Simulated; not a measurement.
# The substitutional impurity Mg_Al in AlN (P6_3mc) at charge 0, part 3 of 3

Aim: the structure, spin and electronic states of Mg_Al in AlN (P6_3mc) with charge 0. The model is a cell of 72 host atoms with 1 Al taken out and 1 Mg put in.

Plane-wave PAW DFT, r2SCAN and HSE06; relaxation and single points of a defect supercell.

So far: The starting structure; Relaxation, r2SCAN; Geometry, HSE06.

### Step 4. Levels and charges at this geometry

Level of this step: plane-wave PAW DFT, HSE06; single point of a supercell; PAW set soft_1.

This run also reports how far each state near the gap is spread, and the spin density at the nuclei.

q0_M1.hyb/input.yaml

```yaml
crystal:
  checkpoint: "../q0_M1.hrelax.run"
  host: checkpoint
basis:
  ecutwfc: 420
  xc_grid: 2
hamiltonian:
  xc: hse06
  pseudopotentials: { kind: paw, paw: { folder: soft_1 } }
kpoints:
  mp_grid: { grid: [1, 1, 1], shift: [0.25, 0.25, 0.25] }
magnetization:
  spin_polarized: true
  initial_magnetization: 1
  spin_locking: { lock_magnetization: hard }
scf:
  occupations: { method: fixed }
  max_iter: 80
output:
  forces: true
  charged_corrections:
    epsilon: [4.49, 4.49, 4.72]
    static_epsilon: [8.15, 8.15, 9.65]
    defect_position: [0.444444, 0.555556, 0.499602]
  eigenvalues: true
  eigenstates: { localisation: true }
  populations: true
  efg: {}
  write_density: true
  write_potential: true
  volumetric_format: npy
checkpoint:
  read: "../q0_M1.hrelax.run"
  write: "../q0_M1.hyb.run"
  compress: false
  write_wavefunctions: false
  write_every: 100000
```

The run is started by

```
> dft run input.yaml --threads 8 --pin off --max-ram 18841MiB --backend cpu --events-out ev --progress --plain --runs-dir out
```

Numbers of over 12 decimals in the logs are rounded to 6 here.

The log of the run:

```text
[...]
Warning: checkpoint.read: spin seed differs: saved <digest>, current <digest>; [...]
[...]
Crystal: 72 atoms, lattice volume = 748.907 Å³
Basis set: ecut = 420 eV, 14685 PW (Γ), exchange–correlation on 128×128×144 points (8 copies of the dense FFT grid, shifted against one another)
Bands: 220, of which v1, the nominal top of the filled ones, is band 148 counted from 1 (147 counted from 0)
Symmetry: 1 space group operations
k-points: 1
[...]
Stability of the state it starts from, as read at its close in the collinear treatment: not read, because the functional holds exact exchange (a hybrid, or Hartree-Fock), whose exchange loop this test does not read (fock_operator); its run was given moments
[...]
Frozen-core exchange: fock
[...]
atom  43  N  V_zz =    -1.052014   η = 0.8616   by run symmetry: not_imposed
[...]
atom  58  Al V_zz =    +1.163848   η = 0.5805   by run symmetry: not_imposed
[...]
--- Band table (eV) ---
[...]
--- Löwdin populations: 72 sites ---
  site symbol       q [e]    m [muB]
     0     Al      1.8874    -0.0007
     1     Al      1.9044    -0.0024
  [... 6 atoms left out ...]
     8     Al      1.9171    -0.0009
  [... 1 atom left out ...]
    10      N      6.1869     0.0442
  [... 21 atoms left out ...]
    32     Al      1.9166    -0.0009
    33     Mg      8.3698    -0.0102
    34      N      6.1868     0.0417
    35      N      6.0500     0.0001
  [... 3 atoms left out ...]
    39      N      5.8419     0.7192
    40     Al      1.9170    -0.0010
  [... 1 atom left out ...]
    42      N      6.1848     0.0487
  [... 14 atoms left out ...]
    57     Al      1.9074    -0.0020
  [... 14 atoms left out ...]
  spilling = 0.008265 (of n_electrons = 295.000000)
[key lines of the parts left out:]
Magnetization: 1.0000 μB (148.0000 up, 147.0000 down)
Free energy (F): -34673.185934 eV
Fermi energy:    6.186635 (↑ 6.088677, ↓ 6.186635) eV
```

It took 2.3 min on 8 threads of Arm Neoverse V1, shared host; peak memory 2.8 GiB.

In the SCF lines HF is the Harris–Foulkes energy and dr2 the Hartree energy of the density residual, in eV; the loop may stop once dr2 is under the threshold and the program's other checks hold. Hψ counts applications of the Hamiltonian.

From eigenstates.tsv, first k-point; energies on the run's zero. The participation number counts the atoms that a state is spread over, of 72; bands count from 0.

| spin | band | energy (eV) | occupation | participation | largest share on | share |
| --- | --- | --- | --- | --- | --- | --- |
| down | 141 | 5.724 | 1.00 | 36.4 | N43 | 0.06 |
| down | 142 | 5.802 | 1.00 | 29.6 | N43 | 0.09 |
| down | 143 | 5.826 | 1.00 | 34.0 | N43 | 0.07 |
| down | 144 | 5.892 | 1.00 | 37.5 | N19 | 0.05 |
| down | 145 | 6.015 | 1.00 | 38.9 | N11 | 0.06 |
| down | 146 | 6.187 | 1.00 | 9.0 | N35 | 0.25 |
| down | 147 | 7.364 | 0.00 | 3.4 | N40 | 0.53 |
| down | 148 | 12.903 | 0.00 | 64.7 | Al61 | 0.03 |
| down | 149 | 12.924 | 0.00 | 65.5 | Al38 | 0.03 |
| down | 150 | 13.140 | 0.00 | 67.5 | N63 | 0.02 |
| down | 151 | 13.180 | 0.00 | 64.5 | Al22 | 0.03 |
| up | 142 | 5.709 | 1.00 | 29.2 | N43 | 0.09 |
| up | 143 | 5.774 | 1.00 | 32.1 | N11 | 0.08 |
| up | 144 | 5.856 | 1.00 | 37.9 | N35 | 0.05 |
| up | 145 | 5.873 | 1.00 | 35.2 | N11 | 0.06 |
| up | 146 | 5.996 | 1.00 | 43.0 | N43 | 0.04 |
| up | 147 | 6.089 | 1.00 | 10.3 | N35 | 0.24 |
| up | 148 | 12.899 | 0.00 | 64.3 | Al61 | 0.03 |
| up | 149 | 12.921 | 0.00 | 65.5 | Al38 | 0.03 |
| up | 150 | 13.118 | 0.00 | 67.6 | N64 | 0.02 |
| up | 151 | 13.170 | 0.00 | 65.0 | Al6 | 0.03 |
| up | 152 | 13.224 | 0.00 | 65.6 | Al17 | 0.03 |

Under HSE06 at one point at (¼, ¼, ¼), the highest filled state is spin down, spread over 9 of 72 atoms, and the lowest empty one, 1.18 eV above it, is spin down, spread over 3 of 72 atoms.

Löwdin populations of the atoms near the centre, and their excess over far atoms of the same element, which can also hold differences between inequivalent host sites (the log counts sites from 0):

| atom | distance from the centre (Å) | electrons | excess |
| --- | --- | --- | --- |
| Mg34 | 0.11 | 8.370 | - |
| N35 | 2.00 | 6.187 | 0.141 |
| N43 | 2.01 | 6.185 | 0.139 |
| N11 | 2.01 | 6.187 | 0.141 |
| N40 | 2.11 | 5.842 | -0.204 |
| N36 | 3.05 | 6.050 | 0.004 |
| Al41 | 3.07 | 1.917 | 0.031 |
| Al33 | 3.07 | 1.917 | 0.030 |

The largest moments in the atoms' spheres: N40 0.48, N15 0.05, N47 0.05, N39 0.04, N43 0.04, N11 0.03 μB.

Contact couplings A = (2/3) μ0 ge μB gN μN ρs / (2S h), for each element's most abundant magnetic isotope:

| atom | isotope | distance from the centre (Å) | contact spin density (e/Å³) | A (MHz) |
| --- | --- | --- | --- | --- |
| Al13 | 27Al | 3.12 | -0.155 | -26.8 |
| Al45 | 27Al | 3.12 | -0.155 | -26.7 |
| Al37 | 27Al | 3.12 | -0.152 | -26.2 |
| N40 | 14N | 2.11 | 0.349 | 16.7 |
| Mg34 | 25Mg | 0.11 | -0.244 | 9.9 |
| Al38 | 27Al | 4.95 | 0.0568 | 9.8 |
| Al6 | 27Al | 5.87 | -0.0211 | -3.6 |
| Al70 | 27Al | 5.87 | -0.0199 | -3.4 |
| Al66 | 27Al | 3.12 | -0.0146 | -2.5 |
| Al62 | 27Al | 5.87 | -0.0141 | -2.4 |

Spin density in the ac plane at fractional y = 0.556, through the centre, with atoms of Al and N and Mg within 0.45 Å of it.

Ten even steps from '_' (-0.08 × 1e-1 e/Å³) to '@' (7.89 × 1e-1 e/Å³), each cell a mean:
```
____________________________________________________
____________________________________________________
____________________________________________________
____________________________________________________
____________________..::..__________________________
____________________::%%**..________________________
____________________..**==__________________________
____________________::@@##..________________________
____________________..==--..________________________
______________________..____________________________
____________________________________________________
____________________________________________________
____________________________________________________
____________________________________________________
____________________________________________________
____________________________________________________
____________________________________________________
____________________________________________________
____________________________________________________
____________________________________________________
____________________________________________________
____________________________________________________
____________________________________________________
____________________________________________________
```
Columns run along a (9.3 Å), rows up along c (10.0 Å). Atoms in or near the plane, at fractional coordinates: Al at (0.11, 0.50), N at (0.11, 0.19), Al at (0.11, 0.00), N at (0.11, 0.69), Mg at (0.44, 0.49), N at (0.44, 0.19), Al at (0.44, 0.00), N at (0.44, 0.71), Al at (0.78, 0.50), N at (0.78, 0.19), Al at (0.78, 0.00), N at (0.78, 0.69).

Valence density in the ac plane at fractional y = 0.556, through the centre, with atoms of Al and N and Mg within 0.45 Å of it. It is the smooth field of the valence electrons, not physical close to the nuclei.

Ten steps, logarithmic in the rise over the least value, from '_' (0 e/Å³) to '@' (19 e/Å³), each cell a mean:
```
::..______::::::::..______..::::::::..______..::::::
::..____....::::::....____..::::::::..______..::::::
..________..........________..........______........
______________..______________....______________....
__..........______..::::::....______..........______
..--====--::..__..::==++++--::..__..::--==--::..__..
::==++**++--......--++****++::....::--++**++==::....
::==****++--..__..::==++++==::..__::==++**++==::....
..--++++==::..____..::----::..____..--==++==--..____
..::::--::..________......__________..::--::..______
__........__________::====..________..........______
..________..........**@@@@++..........______........
::..______::::::....##@@@@++..::::::..______..::::::
::..____....::::....::++==....::::::....____..::::::
..________........__________..........______........
______________..________________..______________....
__..........______............______..........______
..----==--::..__..::--====--....__..::--==--::..____
::==++**++--......--++****==::....::--++**++--::....
::==****++--..__..--++****==::....::==++****==::....
..--++++==::..__..::==++==--..____..--==++==--..____
..::----::..______..::--::::..______..::--::..______
__........__________........________..........______
..________..........________..........______........
```
Columns run along a (9.3 Å), rows up along c (10.0 Å). Atoms in or near the plane, at fractional coordinates: Al at (0.11, 0.50), N at (0.11, 0.19), Al at (0.11, 0.00), N at (0.11, 0.69), Mg at (0.44, 0.49), N at (0.44, 0.19), Al at (0.44, 0.00), N at (0.44, 0.71), Al at (0.78, 0.50), N at (0.78, 0.19), Al at (0.78, 0.00), N at (0.78, 0.69).

Electrostatic potential energy in the ac plane at fractional y = 0.556, through the centre, with atoms of Al and N and Mg within 0.45 Å of it. With pseudopotentials it is smooth inside the atoms' cores, unlike the true potential.

Ten even steps from '0' (-41 eV) to '9' (11 eV), each cell a mean:
```
86897799977986899878986899
97667899987667999986668999
99889999999889999999899999
99999999999999999999999999
99999988899899988899999888
89778987886347877898789877
86114888883005888873027878
95003899995126999972017999
98547999998779999996469999
98778999999889999998789999
86776899986347999977777999
77998799971003899869996899
87897799971003899878987899
97667899986337999986668999
99889999999889999999899999
99999999999999999999999999
99999988899999988999999888
89778977898678877898789877
86114887884016887873037878
95003899983005999972017999
98547999997458999996469999
98778999998778999998789999
86776899976776899977777999
77998799978997799869996899
```
Columns run along a (9.3 Å; values clipped at the 3rd and 97th percentile), rows up along c (10.0 Å). Atoms in or near the plane, at fractional coordinates: Al at (0.11, 0.50), N at (0.11, 0.19), Al at (0.11, 0.00), N at (0.11, 0.69), Mg at (0.44, 0.49), N at (0.44, 0.19), Al at (0.44, 0.00), N at (0.44, 0.71), Al at (0.78, 0.50), N at (0.78, 0.19), Al at (0.78, 0.00), N at (0.78, 0.69).

### Step 5. Outcome

```
charge                                                                 : 0
total moment                                                           : 1.00 μB, locked in the input
energy gained in the first finished relaxation of this state as set up : 2.52 eV, from the randomly displaced start
largest displacement from the ideal sites (HSE06)                      : 0.21 Å, counted against the far atoms
neighbours of Mg34 (HSE06)                                             : N 1.98, N 1.98, N 1.98, N 2.22, N 2.94, Al 2.98, Al 2.98, Al 2.98 Å
move of Mg34 off its site                                              : 0.11 Å
highest filled state at the first k-point                              : spin down, spread over 9 of 72 atoms
lowest empty state at the first k-point                                : 1.18 eV above it, spin down, spread over 3 of 72 atoms
largest moment in an atom's sphere                                     : 0.48 μB on N40, 2.1 Å from the centre
largest contact hyperfine coupling                                     : -27 MHz (27Al, Al13)
```

**Reading.** At charge 0 the cell relaxes by 2.52 eV from its start (a figure that depends in part on that start) in its first finished relaxation; after the last one (HSE06) atoms stand up to 0.21 Å from the ideal sites; at the first k-point the highest filled state is spread over 9 of 72 atoms and the lowest empty one lies 1.18 eV above it. The energy fell by 2.522 eV from the randomly displaced start; against the sites as typed, N40 ends farthest off, by 0.17 Å, once the mean shift is taken out. Under HSE06, first to last step the energy falls by 0.038 eV; the largest move, 0.040 Å, is that of Mg34. Keep in mind: one k-point off the zone centre stands for the whole zone.

[Logs are printed without paths, hosts, clocks, repeated set-up lines and the standing remarks that a program may print on its own settings, such as how far it seeks lower states.]

[Hosts, paths, dates, database ids (printed as entryN), source tags and the programs' standing remarks are cut or masked in the printed files.]

[A defect's name tells the site on which it was built; relaxed atoms can leave that site.]

[For some hosts the program warned that the k-mesh of the response run may be too coarse for force constants and the static dielectric constant; such warnings are not shown here.]
